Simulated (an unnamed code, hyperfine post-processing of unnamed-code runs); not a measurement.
# Muon sites in EuTiO3

Aim: the sites at which an implanted muon comes to rest in EuTiO3, and what a muon-spin experiment would see there. The muon is a hydrogen atom in the runs.

Calculated with the unnamed code; DFT, PBE+U, plane-wave PAW, PAW set soft_2, collinear spin, scalar-relativistic.

**1. Set-up**

Symmetry: Pm-3m, No. 221, cubic system. Conventional cell: a = 3.905 Å, b = 3.905 Å, c = 3.905 Å, α = 90.00°, β = 90.00°, γ = 90.00°. Nearest to Eu lie 12 O at 2.76 Å. Nearest to Ti lie 6 O at 1.95 Å. Nearest to O lie 2 Ti at 1.95 Å and 4 Eu at 2.76 Å. Farther neighbours and most contacts between anions are not listed.

The magnetic order is assumed, not searched for: a collinear antiferromagnetic pattern that fits the cell.

**2. The host**

The host is run first, to get the moments from which the muon runs start.

File input.yaml:

```yaml
crystal:
  lattice:
    - [3.905, 3.905, 3.905]
    - [-3.905, 3.905, 3.905]
    - [-3.905, -3.905, 3.905]
  atoms:
    - { symbol: Eu, position: [0.0, 0.5, 0.5], spin: 7.0 }
    - { symbol: Eu, position: [0.0, 0.0, 0.0], spin: -7.0 }
    - { symbol: Eu, position: [0.5, 0.0, 0.5], spin: 7.0 }
    - { symbol: Eu, position: [0.5, 0.5, 0.0], spin: -7.0 }
    - { symbol: Ti, position: [0.5, 0.5, 0.5] }
    - { symbol: Ti, position: [0.5, 0.0, 0.0] }
    - { symbol: Ti, position: [0.0, 0.0, 0.5] }
    - { symbol: Ti, position: [0.0, 0.5, 0.0] }
    - { symbol: O, position: [0.5, 0.25, 0.75] }
    - { symbol: O, position: [0.5, 0.75, 0.25] }
    - { symbol: O, position: [0.0, 0.75, 0.75] }
    - { symbol: O, position: [0.0, 0.25, 0.25] }
    - { symbol: O, position: [0.25, 0.75, 0.5] }
    - { symbol: O, position: [0.25, 0.25, 0.0] }
    - { symbol: O, position: [0.75, 0.25, 0.5] }
    - { symbol: O, position: [0.75, 0.75, 0.0] }
    - { symbol: O, position: [0.25, 0.5, 0.25] }
    - { symbol: O, position: [0.25, 0.0, 0.75] }
    - { symbol: O, position: [0.75, 0.0, 0.25] }
    - { symbol: O, position: [0.75, 0.5, 0.75] }
magnetization:
  spin_polarized: true
kpoints:
  mp_grid: { grid: [2, 2, 2] }
scf:
  lower_state_search: "off"
  occupations: { method: fermi_dirac, width: 0.05 }
hamiltonian:
  xc: pbe
  hubbard: [{ species: Eu, l: f, u_eff: 7 }]
output:
  efg:
    contact_densities: true
    quadrupole_moments_barn: { Eu: 0.903, Ti: 0.302, O: -0.02558 }
  forces: true
```

On the command line:

```console
dft run input.yaml --threads 4 --pin off --max-ram 8192MiB --backend cpu --events-out ev --progress --plain --runs-dir out
```

Numbers of over 12 decimals in the logs are rounded to 6 here.

What it wrote:

```text
[...]
Eu: output.efg is read without spin–orbit coupling, which moves field gradients at and beside such atoms by some per cent and up to a factor of two; PAW files take it under magnetization.noncollinear and magnetization.spin_orbit
Engine: dft, aarch64-unknown-linux-gnu
Pseudopotentials: kind: paw
Pseudopotential: Eu, paw, valence charge 17, recommended cutoff 420 eV (normal), Eu.paw
Pseudopotential: Ti, paw, valence charge 12, recommended cutoff 420 eV (normal), Ti.paw
Pseudopotential: O, paw, valence charge 6, recommended cutoff 420 eV (normal), O.paw
Functional definition: PBE
  parameter kappa = 0.804
  parameter beta = 0.066725
  exchange = pbe_x(kappa = kappa, mu = beta*pi^2/3)
  correlation = pbe_c(beta = beta)
Crystal: 20 atoms, lattice volume = 238.190 Å³
[...]
atom   7  Ti    -0.00000000    -0.00000000    -0.00000000
  atom   8  Ti    -0.00000000    -0.00000000     0.00000000
[...]
atom  17  O      0.00000000    -0.00000000    -0.00000000
  atom  18  O     -0.00000000     0.00000000     0.00000000
  atom  19  O     -0.00000000    -0.00000000     0.00000000
  atom  20  O      0.00000000     0.00000000     0.00000000
  max |Σ_I F_I| component: 1.70e-25 eV/Å
--- PAW observables at the nuclei: V_zz in 10²¹ V/m², potentials from the cell's mean, atoms counted from 1 ---
  atom   1  Eu V_zz =    +0.013402   η = 0.0000   by run symmetry: allowed   C_q = +0.2926 MHz
            electrostatic potential = -11501.786227 V   contact ρ = 3677692.904828 e/Å³   contact ρ_s (e/Å³): all electrons +4.919378, valence +65.427377
[...]
atom   3  Eu V_zz =    +0.013402   η = 0.0000   by run symmetry: allowed   C_q = +0.2926 MHz
            electrostatic potential = -11501.786227 V   contact ρ = 3677692.904828 e/Å³   contact ρ_s (e/Å³): all electrons +4.919378, valence +65.427377
[...]
Occupation matrices written to <dir>
[key lines of the parts left out:]
SCF converged after 13 iterations
Magnetization: 0.0000 μB (94.0000 up, 94.0000 down)
Free energy (F): -51904.892410 eV
Fermi energy:    12.890351 eV
```

It took 6.2 s on 4 threads of Arm Neoverse V2, shared host; peak memory 1 GiB.

The magnetic ions carry 6.83 μB in their spheres.

The cell carries a net spin moment of 0.00 μB and an absolute one of 28.16 μB, so the moments cancel.

**3. Start at (0.004, 0.247, 0.744), cell charge +1**

The muon is put into a void, 1.90 Å from the nearest atom. The cell has one electron fewer, as for a bare positive muon.

Edit input.yaml of step 2 so:

```diff
@@ -6,6 +6,6 @@
   atoms:
-    - { symbol: Eu, position: [0.0, 0.5, 0.5], spin: 7.0 }
-    - { symbol: Eu, position: [0.0, 0.0, 0.0], spin: -7.0 }
-    - { symbol: Eu, position: [0.5, 0.0, 0.5], spin: 7.0 }
-    - { symbol: Eu, position: [0.5, 0.5, 0.0], spin: -7.0 }
+    - { symbol: Eu, position: [0.0, 0.5, 0.5], spin: 6.8 }
+    - { symbol: Eu, position: [0.0, 0.0, 0.0], spin: -6.8 }
+    - { symbol: Eu, position: [0.5, 0.0, 0.5], spin: 6.8 }
+    - { symbol: Eu, position: [0.5, 0.5, 0.0], spin: -6.8 }
     - { symbol: Ti, position: [0.5, 0.5, 0.5] }
@@ -26,4 +26,6 @@
     - { symbol: O, position: [0.75, 0.5, 0.75] }
+    - { symbol: H, position: [0.00384, 0.24744, 0.7436] }
 magnetization:
   spin_polarized: true
+total_charge: 1
 kpoints:
@@ -41 +43,5 @@
   forces: true
+# [... lines on directions and stored grids left out ...]
+relax:
+  f_tol: 0.03
+  max_steps: 35
```

What it wrote:

```text
[...]
Crystal: 21 atoms, lattice volume = 238.190 Å³
Basis set: ecut = 420 eV, 4729 PW (Γ), exchange–correlation on 96×96×96 points (8 copies of the dense FFT grid, shifted against one another)
Bands: 130, of which v1, the nominal top of the filled ones, is band 94 counted from 1 (93 counted from 0)
Symmetry: 1 space group operations
[...]
k-points: 8
[...]
Starting moments: Σ|m| = 27.2 μB on 4 of 21 sites
Starting magnetic order: compensated ferrimagnet; no operation exchanges its spin sublattices
[...]
SCF iter   1: F=—  HF=-51925.324812 eV  |F-HF|=—  |Δ(HF+E_count)|=         —  Δρ=2.38e-1 (↑2.38e-1 ↓2.38e-1)  dr2=1.97e1  dr2_m=1.19e2  M=0.000 μB ∫|m|=28.270 μB  β_m=1.00  ethr=3.10e-3  ⟨swp⟩=4.8  Hψ=7330  notcnv=0  defer=207
[...]
SCF iter  15: F=-51930.388012 eV  HF=-51930.388029 eV  |F-HF|=1.68e-5  |Δ(HF+E_count)|=   6.79e-6  Δρ=6.30e-5 (↑6.30e-5 ↓5.96e-5)  dr2=2.11e-5  dr2_m=3.81e-6  M=-0.001 μB ∫|m|=27.812 μB  ethr=1.20e-8  ⟨swp⟩=10.2  Hψ=17359  notcnv=0
SCF 1 converged in 15 iterations: F = -51930.388012 eV  dr2 = 2.11e-5
[...]
relax step   1: F+E_penalty+E_count = -51930.38801212 eV  Δ(F+E_penalty+E_count) = +0.000e0 eV  max|allowed force component| = 1.691e0 eV/Å  Δτ_max = 0.0000 Å  (15 SCF iters, dr2 threshold 2.25e-5 eV, accepted)
[... from here on, the SCF cycles and remarks between the steps are left out, and one step in 5 is shown ...]
relax step   2: F+E_penalty+E_count = -51930.68616369 eV  Δ(F+E_penalty+E_count) = -2.982e-1 eV  max|allowed force component| = 5.440e-1 eV/Å  Δτ_max = 0.1993 Å  (8 SCF iters, dr2 threshold 1.00e-4 eV, accepted)
relax step   5: F+E_penalty+E_count = -51932.72466732 eV  Δ(F+E_penalty+E_count) = -9.627e-1 eV  max|allowed force component| = 1.501e0 eV/Å  Δτ_max = 0.1951 Å  (7 SCF iters, dr2 threshold 1.00e-4 eV, accepted)
relax step  10: F+E_penalty+E_count = -51933.11904978 eV  Δ(F+E_penalty+E_count) = -1.630e-2 eV  max|allowed force component| = 2.060e-1 eV/Å  Δτ_max = 0.0838 Å  (8 SCF iters, dr2 threshold 2.39e-6 eV, accepted)
relax step  15: F+E_penalty+E_count = -51933.18108447 eV  Δ(F+E_penalty+E_count) = -1.087e-5 eV  max|allowed force component| = 3.289e-2 eV/Å  Δτ_max = 0.0000 Å  (5 SCF iters, accepted)
relax step  20: F+E_penalty+E_count = -51933.18199814 eV  Δ(F+E_penalty+E_count) = -1.156e-4 eV  max|allowed force component| = 1.624e-2 eV/Å  Δτ_max = 0.0030 Å  (6 SCF iters, accepted)
relax step  25: F+E_penalty+E_count = -51933.18221309 eV  Δ(F+E_penalty+E_count) = -1.710e-5 eV  max|allowed force component| = 7.641e-3 eV/Å  Δτ_max = 0.0013 Å  (5 SCF iters, accepted)
[...]
Free energy (F): -51933.184887 eV
[...]
Internal energy: -51933.184874 eV  (E = F + TS)
E sigma→0 (E₀):  -51933.184881 eV
Entropy (-TS):   -0.000013 eV (-0.001 meV/atom)
Fermi energy:    13.135308 eV
[...]
--- Forces (eV/Å), atoms counted from 1 ---
  atom   1  Eu    -0.00686069     0.00564965    -0.00072644
  atom   2  Eu    -0.00070555    -0.00378855     0.00180706
  atom   3  Eu     0.00211917     0.00044040     0.00243945
  atom   4  Eu     0.00137338    -0.00323084    -0.00026898
  atom   5  Ti     0.00059461     0.00106585     0.00181152
  atom   6  Ti    -0.00450993     0.00431826     0.01088328
  atom   7  Ti    -0.00304962     0.00136429    -0.00960682
  atom   8  Ti    -0.00021415    -0.00120785     0.00462542
[...]
atom  18  O     -0.01556941     0.00421589    -0.00011268
  atom  19  O      0.00238576    -0.00264137    -0.00078510
  atom  20  O      0.00059566    -0.00179842    -0.00150654
  atom  21  H      0.01177235    -0.00198885    -0.00053429
  max |Σ_I F_I| component: 1.08e-4 eV/Å
[...]
atom   1  Eu V_zz =    +9.362534   η = 0.7450   by run symmetry: allowed   C_q = +204.4257 MHz
[...]
atom   2  Eu V_zz =   +10.083009   η = 0.6376   by run symmetry: allowed   C_q = +220.1569 MHz
[...]
--- Band table (eV; the first three rows and the last of 16) ---
[...]
Occupation matrices written to <dir>
--- Relaxed structure (33 steps of the walk, 30 accepted, 0 SCFs on fresh bases) ---
  F+E_penalty+E_count = -51933.18488733 eV   max|allowed force component| = 1.557e-2 eV/Å
  atoms:
    - { symbol: Eu, position: [-0.00458916, 0.521406, 0.480372] }
    - { symbol: Eu, position: [-0.00443982, -0.011550, 0.012977] }
    - { symbol: Eu, position: [0.490947, 0.00474782, 0.497008] }
    - { symbol: Eu, position: [0.491319, 0.511242, -0.00877083] }
    - { symbol: Ti, position: [0.506528, 0.499151, 0.494715] }
    - { symbol: Ti, position: [0.512981, 0.00524449, 0.00677337] }
    - { symbol: Ti, position: [-0.012730, 0.00478022, 0.481600] }
    - { symbol: Ti, position: [-0.00591551, 0.500496, -0.015457] }
    - { symbol: O, position: [0.493131, 0.257786, 0.756812] }
    - { symbol: O, position: [0.494604, 0.757032, 0.254414] }
    - { symbol: O, position: [-0.00759413, 0.757191, 0.752396] }
    - { symbol: O, position: [-0.010615, 0.257926, 0.253116] }
    - { symbol: O, position: [0.224961, 0.761108, 0.487975] }
    - { symbol: O, position: [0.211881, 0.252107, -0.029032] }
    - { symbol: O, position: [0.781542, 0.252255, 0.539849] }
    - { symbol: O, position: [0.752728, 0.761159, 0.016109] }
    - { symbol: O, position: [0.263441, 0.486606, 0.255718] }
    - { symbol: O, position: [0.259803, -0.010829, 0.752995] }
    - { symbol: O, position: [0.716901, 0.031298, 0.253216] }
    - { symbol: O, position: [0.718173, 0.531368, 0.753306] }
    - { symbol: H, position: [0.130782, 0.116914, 0.747508] }
[key lines of the parts left out:]
SCF converged after 4 iterations
Magnetization: 0.0000 μB (94.0000 up, 94.0000 down)
```

It took 5 min on 4 threads; peak memory 1.4 GiB.

Relaxation path (22 of 33):

```tsv
step	energy less that of the first step (eV)	largest force component (eV/Å)
1	0.0000	1.6913
3	-0.5921	1.6583
4	-1.3739	3.3313
6	-2.3295	5.8927
7	-2.5649	1.1446
9	-2.7147	0.1436
10	-2.7310	0.2060
12	-2.7778	0.1542
13	-2.7806	0.2377
15	-2.7931	0.0329
16	-2.7931	0.0328
18	-2.7936	0.0227
19	-2.7939	0.0266
21	-2.7941	0.0115
22	-2.7941	0.0073
24	-2.7942	0.0054
25	-2.7942	0.0076
27	-2.7943	0.0118
28	-2.7944	0.0174
30	-2.7944	0.0617
31	-2.7947	0.0384
33	-2.7969	0.0156
```

Relaxation steps 6, 17, 30 were tried and not accepted.

The atoms that moved most (Å):

```tsv
atom	dx	dy	dz	length
H21	0.990	-0.029	0.001	0.991
O15	-0.041	-0.024	0.288	0.291
O19	-0.264	-0.020	0.006	0.265
O20	-0.260	-0.015	0.011	0.260
O14	-0.044	-0.027	-0.254	0.259
O16	-0.096	-0.009	0.117	0.152
Eu1	-0.025	0.142	-0.011	0.145
O13	-0.094	-0.007	-0.101	0.139
```

The relaxed structure:

```xyz
21
Lattice="3.9050 3.9050 3.9050 -3.9050 3.9050 3.9050 -3.9050 -3.9050 3.9050" Properties=species:S:1:pos:R:3 pbc="T T T"
Eu   -3.9299    0.1423    3.8940
Eu   -0.0229   -0.1131   -0.0118
Eu   -0.0422   -0.0051    3.8765
Eu   -0.0435    3.9493    3.8808
Ti   -1.9031    1.9953    5.8590
Ti    1.9563    1.9972    2.0501
Ti   -1.9490   -1.9117    1.8496
Ti   -1.9172    1.9917    1.8710
O    -2.0363   -0.0230    5.8877
O    -2.0183    3.8942    5.8811
O    -5.9246   -0.0109    5.8653
O    -2.0371   -0.0227    1.9542
O    -3.9992    1.9451    5.7561
O    -0.0437    1.9252    1.6985
O    -0.0412    1.9289    6.1451
O    -0.0958    5.8488    5.9746
O    -1.8700    1.9304    3.9275
O    -1.8836   -1.9682    3.9127
O     1.6885    1.9329    3.9105
O    -2.2122    1.9378    7.8211
H    -2.8649   -1.9518    3.8863
```

Nearest to the muon at the end: O 0.98 Å, O 1.97 Å, O 2.03 Å, Ti 2.23 Å, Ti 2.26 Å, Eu 2.32 Å. Contact field -0.001 T.

Local field by direction of the up moments, on the Cartesian axes of the input's lattice (dipolar tensor of the spin density, contact field, Lorentz field 0.000 T):

```tsv
moments along	dipolar field (T)	|B| (T)	precession (MHz)
x	-0.008, -0.840, -0.001	0.840	113.9
y	-0.840, -0.015, 0.007	0.840	113.9
z	-0.001, 0.007, 0.023	0.023	3.1
```

The relaxation ends 133 meV an atom lower, with a largest force component of 0.016 eV/Å.

**4. Start at (0.603, 0.250, 0.659), cell charge +1**

The muon is put 1.07 Å from its nearest atom, a rough guess at a bonding site. The cell has one electron fewer, as for a bare positive muon.

Edit input.yaml of step 3 so:

```diff
@@ -26,3 +26,3 @@
     - { symbol: O, position: [0.75, 0.5, 0.75] }
-    - { symbol: H, position: [0.00384, 0.24744, 0.7436] }
+    - { symbol: H, position: [0.60334, 0.25, 0.65946] }
 magnetization:
```

What it wrote:

```text
[...]
Crystal: 21 atoms, lattice volume = 238.190 Å³
Basis set: ecut = 420 eV, 4729 PW (Γ), exchange–correlation on 96×96×96 points (8 copies of the dense FFT grid, shifted against one another)
Bands: 130, of which v1, the nominal top of the filled ones, is band 94 counted from 1 (93 counted from 0)
Symmetry: 1 space group operations
[...]
k-points: 8
[...]
Starting moments: Σ|m| = 27.2 μB on 4 of 21 sites
[...]
SCF iter   1: F=—  HF=-51926.397254 eV  |F-HF|=—  |Δ(HF+E_count)|=         —  Δρ=2.40e-1 (↑2.40e-1 ↓2.40e-1)  dr2=2.17e1  dr2_m=1.21e2  M=-0.002 μB ∫|m|=28.291 μB  β_m=1.00  ethr=3.10e-3  ⟨swp⟩=5.0  Hψ=6831  notcnv=0  defer=250
[...]
- { symbol: Eu, position: [0.497655, 0.509905, -0.00850235] }
    - { symbol: Ti, position: [0.497924, 0.525122, 0.487821] }
    - { symbol: Ti, position: [0.499129, -0.000539776, 0.013989] }
    - { symbol: Ti, position: [-0.00718944, 0.017444, 0.501627] }
    - { symbol: Ti, position: [-0.00600816, 0.525871, -0.00915685] }
    - { symbol: O, position: [0.483487, 0.268592, 0.745256] }
    - { symbol: O, position: [0.522580, 0.727755, 0.242820] }
    - { symbol: O, position: [0.024394, 0.727150, 0.745687] }
    - { symbol: O, position: [-0.021033, 0.268951, 0.244797] }
    - { symbol: O, position: [0.253605, 0.762035, 0.481775] }
    - { symbol: O, position: [0.253969, 0.234806, 0.00851263] }
    - { symbol: O, position: [0.745454, 0.219979, 0.529382] }
    - { symbol: O, position: [0.745452, 0.787544, -0.039165] }
    - { symbol: O, position: [0.250178, 0.501146, 0.245884] }
    - { symbol: O, position: [0.250023, 0.000662132, 0.746422] }
    - { symbol: O, position: [0.750316, -0.00348425, 0.247421] }
    - { symbol: O, position: [0.750274, 0.501900, 0.742001] }
    - { symbol: H, position: [0.610897, 0.148131, 0.741994] }
[key lines of the parts left out:]
SCF converged after 9 iterations
Magnetization: -0.0000 μB (94.0000 up, 94.0000 down)
Free energy (F): -51933.184681 eV
Fermi energy:    13.137366 eV
```

It took 3.3 min on 4 threads; peak memory 1.4 GiB.

The steps of the relaxation:

```tsv
step	energy less that of the first step (eV)	largest force component (eV/Å)
1	0.0000	9.5607
2	-1.5008	3.6805
3	-2.1891	1.1706
4	-2.3530	0.7128
5	-2.3783	1.0693
6	-2.4087	0.3950
7	-2.4377	0.4785
8	-2.3669	0.5502
9	-2.4570	0.3887
10	-2.4650	0.0782
11	-2.4667	0.0177
12	-2.4668	0.0218
13	-2.4671	0.0177
14	-2.4672	0.0203
15	-2.4672	0.0154
16	-2.4675	0.0213
17	-2.4677	0.0292
18	-2.4680	0.0218
19	-2.4683	0.0325
20	-2.4693	0.0144
```

Relaxation step 8 was tried and not accepted.

The atoms that moved most (Å):

```tsv
atom	dx	dy	dz	length
H21	0.105	-0.691	-0.046	0.700
O16	-0.011	0.282	-0.024	0.283
O15	-0.015	-0.250	-0.020	0.251
O10	0.203	0.029	-0.027	0.207
O11	0.201	0.023	-0.011	0.203
Ti5	-0.059	0.138	0.042	0.155
Eu2	-0.023	0.047	0.145	0.154
Ti8	-0.089	0.113	0.042	0.150
```

Final coordinates:

```
Eu Ti O H
1.0
     3.90500    3.90500    3.90500
    -3.90500    3.90500    3.90500
    -3.90500   -3.90500    3.90500
Eu Ti O H
4 4 12 1
Direct
  0.00421 0.50902 0.49846
  0.01567 0.00888 0.01257
  0.48235 0.00913 0.47987
  0.49765 0.50991 0.99150
  0.49792 0.52512 0.48782
  0.49913 0.99946 0.01399
  0.99281 0.01744 0.50163
  0.99399 0.52587 0.99084
  0.48349 0.26859 0.74526
  0.52258 0.72775 0.24282
  0.02439 0.72715 0.74569
  0.97897 0.26895 0.24480
  0.25360 0.76204 0.48177
  0.25397 0.23481 0.00851
  0.74545 0.21998 0.52938
  0.74545 0.78754 0.96084
  0.25018 0.50115 0.24588
  0.25002 0.00066 0.74642
  0.75032 0.99652 0.24742
  0.75027 0.50190 0.74200
  0.61090 0.14813 0.74199
```

Nearest to the muon at the end: O 0.98 Å, O 1.96 Å, O 2.05 Å, Ti 2.22 Å, Ti 2.27 Å, Eu 2.33 Å. Contact field 0.001 T.

Local field by direction of the up moments, on the Cartesian axes of the input's lattice (dipolar tensor of the spin density, contact field, Lorentz field 0.000 T):

```tsv
moments along	dipolar field (T)	|B| (T)	precession (MHz)
x	0.006, 0.000, -0.842	0.842	114.1
y	0.000, -0.021, 0.028	0.034	4.7
z	-0.842, 0.028, 0.015	0.842	114.2
```

The relaxation ends 118 meV an atom lower, with a largest force component of 0.014 eV/Å.

**5. The sites together**

```tsv
start	cell charge	energy above the lowest of this charge (eV)	nearest atoms (Å)	contact field (T)	precession, moments along x, y, z (MHz)
1	+1	0.00	O 0.98, O 1.97	-0.001	113.9, 113.9, 3.1
2	+1	0.00	O 0.98, O 1.96	0.001	114.1, 4.7, 114.2
```

**6. Summary of results**

| Item | Value |
| --- | --- |
| lowest site found | O 0.98, O 1.97 Å; precession 113.9, 113.9, 3.1 MHz for moments along x, y, z |

What this shows: The positive muon binds to one O at 0.98 Å. With the assumed pattern its spin would precess in zero field at 114, 114 or 3 MHz for moments along x, y or z. The field hangs on the pattern, which need not be the crystal's real order. Two starts end with the same nearest neighbours, probably on sites alike in the crystal; the cell's shape, the spin pattern and the force tolerance can still part their energies a little. Only a few starting points were tried, so a lower site may exist. The muon is held at rest: its zero-point motion, several tenths of an eV, can reorder sites and changes contact couplings. A charged cell sits in a uniform background, and the muon's images lie only 6.8 Å apart, which can shift site energies by tenths of an eV.

[Logs are printed without paths, hosts, clocks, repeated set-up lines and the standing remarks that a program may print on its own settings, such as how far it seeks lower states.]

[Hosts, paths, dates, database ids (printed as entryN), source tags and the programs' standing remarks are cut or masked in the printed files.]
